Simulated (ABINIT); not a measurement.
# Single-oscillator fit to the computed refractive index and group index of CdF₂

## Problem

Cadmium fluoride is a transparent crystal with the cubic fluorite structure, so one refractive index serves all directions. An optical designer often has the index at two wavelengths and needs it at a third, together with the group index, which sets the delay of a pulse. A single oscillator offers a two-parameter way to get there. Here it is tested on a computed spectrum, where the curve between the two inputs and the absorption edge is known.

| quantity | symbol | value | unit | origin |
| --- | --- | --- | --- | --- |
| origin of the cell | $\text{cell}$ | measured (diffraction) | – | structure |
| k-point mesh of the calculation | $\mathbf{k}$ | 10×10×10 | – | setting of the run |
| Lorentzian broadening of the spectrum | $\eta$ | 0.05 | eV | setting of the run |
| least direct gap | $E_g^{dir}$ | 3.620 | eV | computed [1] |
| first photon energy | $E_a$ | 0.88 | eV | chosen condition |
| ε₁ there | $\varepsilon_a$ | 2.7382 | – | computed [2] |
| second photon energy | $E_b$ | 1.815 | eV | chosen condition |
| ε₁ there | $\varepsilon_b$ | 2.8007 | – | computed [2] |
| photon energy of the prediction | $E_c$ | 2.53 | eV | chosen condition |
| least gap (indirect), without dipole strength at fixed ions | $E_g^{ind}$ | 3.131 | eV | computed [1] |

[1] Computed: ABINIT 10.8.3, DFT, PBE, plane waves with norm-conserving potentials (PseudoDojo), scalar-relativistic, ground state, bands on a dense mesh and velocity matrix elements.

[2] Computed: ABINIT 10.8.3, DFT, PBE, plane waves with norm-conserving potentials (PseudoDojo), scalar-relativistic, independent-particle linear optical response without local fields.

Constants: $hc$ = 1239.8 eV nm.

The dielectric function was computed with the PBE functional for independent particles, without local fields. Below the edge, $n^2=\varepsilon_1$.

(a) Show why $1/(n^2-1)$ should be nearly linear in $E^2$, and what the oscillator energy $E_0$ measures.

(b) Find $E_0$, the dispersion energy $E_d$ and the static limit of $n^2$ from the values at $E_a$ and $E_b$.

(c) Predict the index and the group index at $E_c$.

(d) Compare with the full spectrum. In which direction must the prediction miss, and does $E_0$ mark a peak of the absorption?

## From the absorption spectrum to one oscillator

Below the edge $\varepsilon_2=0$, and the Kramers–Kronig relation reads

$$n^2-1=\frac{2}{\pi}\int\frac{E'\,\varepsilon_2(E')}{E'^2-E^2}\,dE' .$$

The approximation is to gather all transitions at one energy, which gives the form of Wemple and DiDomenico:

$$n^2-1=\frac{E_dE_0}{E_0^2-E^2},\qquad y\equiv\frac{1}{n^2-1}=\frac{E_0}{E_d}-\frac{E^2}{E_0E_d}.$$

This is a straight line in $E^2$ with intercept $y_0=E_0/E_d$ and slope $-s$, where $s=1/(E_0E_d)$.

Expanding both forms of $n^2-1$ to order $E^2$ and matching terms gives

$$E_0^2=\frac{M_{-1}}{M_{-3}},\qquad M_{-k}=\frac{2}{\pi}\int\frac{\varepsilon_2(E')}{E'^{\,k}}\,dE'.$$

Thus $E_0^2$ is the mean of $E'^2$ with weight $\varepsilon_2/E'^3$. For equal $\varepsilon_2$, a stretch of spectrum at half the energy counts eight times as much.

## The line through two points

The two ordinates are

$$y_a=\frac{1}{2.7382-1}=0.57531,\qquad y_b=\frac{1}{2.8007-1}=0.55534 .$$

Their difference gives the slope, and the slope gives the intercept:

$$s=\frac{0.57531-0.55534}{(1.815^2-0.88^2)\ \text{eV}^2}=\frac{0.01997}{2.520\ \text{eV}^2}=0.007925\ \text{eV}^{-2},$$

$$y_0=0.57531+0.007925\times0.88^2=0.58145 .$$

The oscillator follows:

$$E_0=\sqrt{\frac{y_0}{s}}=\sqrt{\frac{0.58145}{0.007925\ \text{eV}^{-2}}}=8.57\ \text{eV},$$

$$E_d=\frac{1}{\sqrt{y_0s}}=\frac{1}{\sqrt{0.58145\times0.007925\ \text{eV}^{-2}}}=14.7\ \text{eV}.$$

The static limit is

$$n^2(0)=1+\frac{1}{0.58145}=2.720 .$$

This is the limit for the electrons alone. In a polar crystal such as CdF₂ the lattice lowers the index in the infrared, and the true static dielectric constant includes the ions as well.

The intercept is robust, the slope less so. An error of one part in a thousand in one ordinate changes the small difference $y_a-y_b$ by about three per cent, and $E_0$ by half of that. Four decimals in $\varepsilon_1$ therefore leave about three figures in $E_0$. Measured indices used in this way need similar care.

## Index and group index nearer the edge

The photon energy $E_c$ corresponds to

$$\lambda_c=\frac{hc}{E_c}=\frac{1239.8\ \text{eV nm}}{2.53\ \text{eV}}=490.0\ \text{nm}.$$

There the line gives

$$n_c=\sqrt{1+\frac{1}{0.58145-0.007925\times2.53^2}}=\sqrt{1+\frac{1}{0.5307}}=1.698 .$$

For the group index, differentiating $n^2-1=1/(y_0-sE^2)$ gives $n\,dn/dE=(n^2-1)^2sE$. Hence

$$n_g=n+E\frac{dn}{dE}=n+\frac{(n^2-1)^2\,s\,E^2}{n},$$

$$n_g=1.698+\frac{(1.698^2-1)^2\times0.007925\times2.53^2}{1.698}=1.804 .$$

On the scale of the gap, the oscillator lies at

$$\frac{E_0}{E_g^{dir}}=\frac{8.57}{3.620}=2.37 .$$

The direct gap serves as the scale because vertical transitions begin there. The smaller, indirect gap carries no dipole strength with the ions held fixed.

## What the full spectrum says

| quantity | this estimate | held against | unit | estimate less reference |
| --- | --- | --- | --- | --- |
| index at the third energy, against the root of the computed ε₁ | 1.698 | 1.701 (a) | – | −0.0030 (−0.2 %) |
| group index, against a centred difference of the computed index curve | 1.804 | 1.829 (a) | – | −0.025 (−1.4 %) |
| static limit, against the computed ε∞ (independent particles) | 2.720 | 2.721 (a) | – | −0.0010 (−0.0 %) |
| oscillator energy, beside the highest peak of the computed ε₂ (a related, not identical, quantity) | 8.57 | 13.75 (a) | eV | −5.18 (−38 %) |

(a) Full calculation, as in [2].

The references come from the same computed spectrum as the inputs, so this is a test of the oscillator's shape and not of the theory against a measured crystal. The close static limit is also a modest success, since $\varepsilon_a$ already lies within about 0.02 of it.

The sign of the misses can be shown. Put $x=E^2$ and write the integral as a sum over transitions with positive weights $w_i$ at squared energies $u_i$. With $A_k=\sum_i w_i/(u_i-x)^k$, we have $n^2-1=A_1$ and

$$\frac{d^2}{dx^2}\frac{1}{A_1}=\frac{2\,(A_2^2-A_1A_3)}{A_1^3}\le 0$$

by the Cauchy–Schwarz inequality. The true curve of $y$ against $E^2$ bends downwards, and a line through two of its points runs above it outside their interval. The oscillator must therefore give too low an index both at $E_c$ and at zero energy, as it does. Physically, transitions near the edge gain weight as the photon energy approaches them, and one distant oscillator cannot follow.

The slope suffers more than the value. The dispersive part $n_g-n$ is 0.106 in the model. In the full calculation it is $1.829-1.701$, or about 0.13, so the model falls short by about a sixth. The small percentage miss in $n_g$ hides this, because most of $n_g$ is the index itself. Rounding of the inputs is far too small to account for it.

Nor does $E_0$ mark the main absorption peak, which lies much higher. The weight $\varepsilon_2/E'^3$ favours the low-energy part of a broad spectrum, so the two energies differ by definition. The downward bend also makes the fitted line steeper than the tangent at zero energy, which places the fitted $E_0$ somewhat below the moment value.

For a real crystal the edge lies higher than in this semilocal calculation, so the dispersion at the same wavelength should be weaker than computed. Excitons act the other way, by bringing strength back towards the edge.

## Rule of thumb

Two accurate indices well below the edge fix a line that carries the index to about seven tenths of the direct gap within a few parts in a thousand, always from below. The dispersive part of the group index is then good only to some fifteen or twenty per cent. This one example supports the rule for a broad spectrum with its main strength far above the gap. It does not extend to the edge itself, or to the infrared where the lattice responds.

Measured cost of this study's runs, whether or not they are used above (ABINIT, PBE, CdF2, 3 atoms, k-mesh 10×10×10, cutoff 90 Ry), on shared hosts:

| run | hardware | wall time |
| --- | --- | --- |
| SCF | 4 MPI ranks of Intel Xeon Platinum 8488C (Sapphire Rapids) | 2 min |
| optical spectrum | 4 threads of Intel Xeon Platinum 8488C (Sapphire Rapids) | 1 s |

Each time is that of one step. Some steps read the files of earlier runs, which need not all be listed here.

[Starting structures of one or more of these runs were taken from the Crystallography Open Database.]
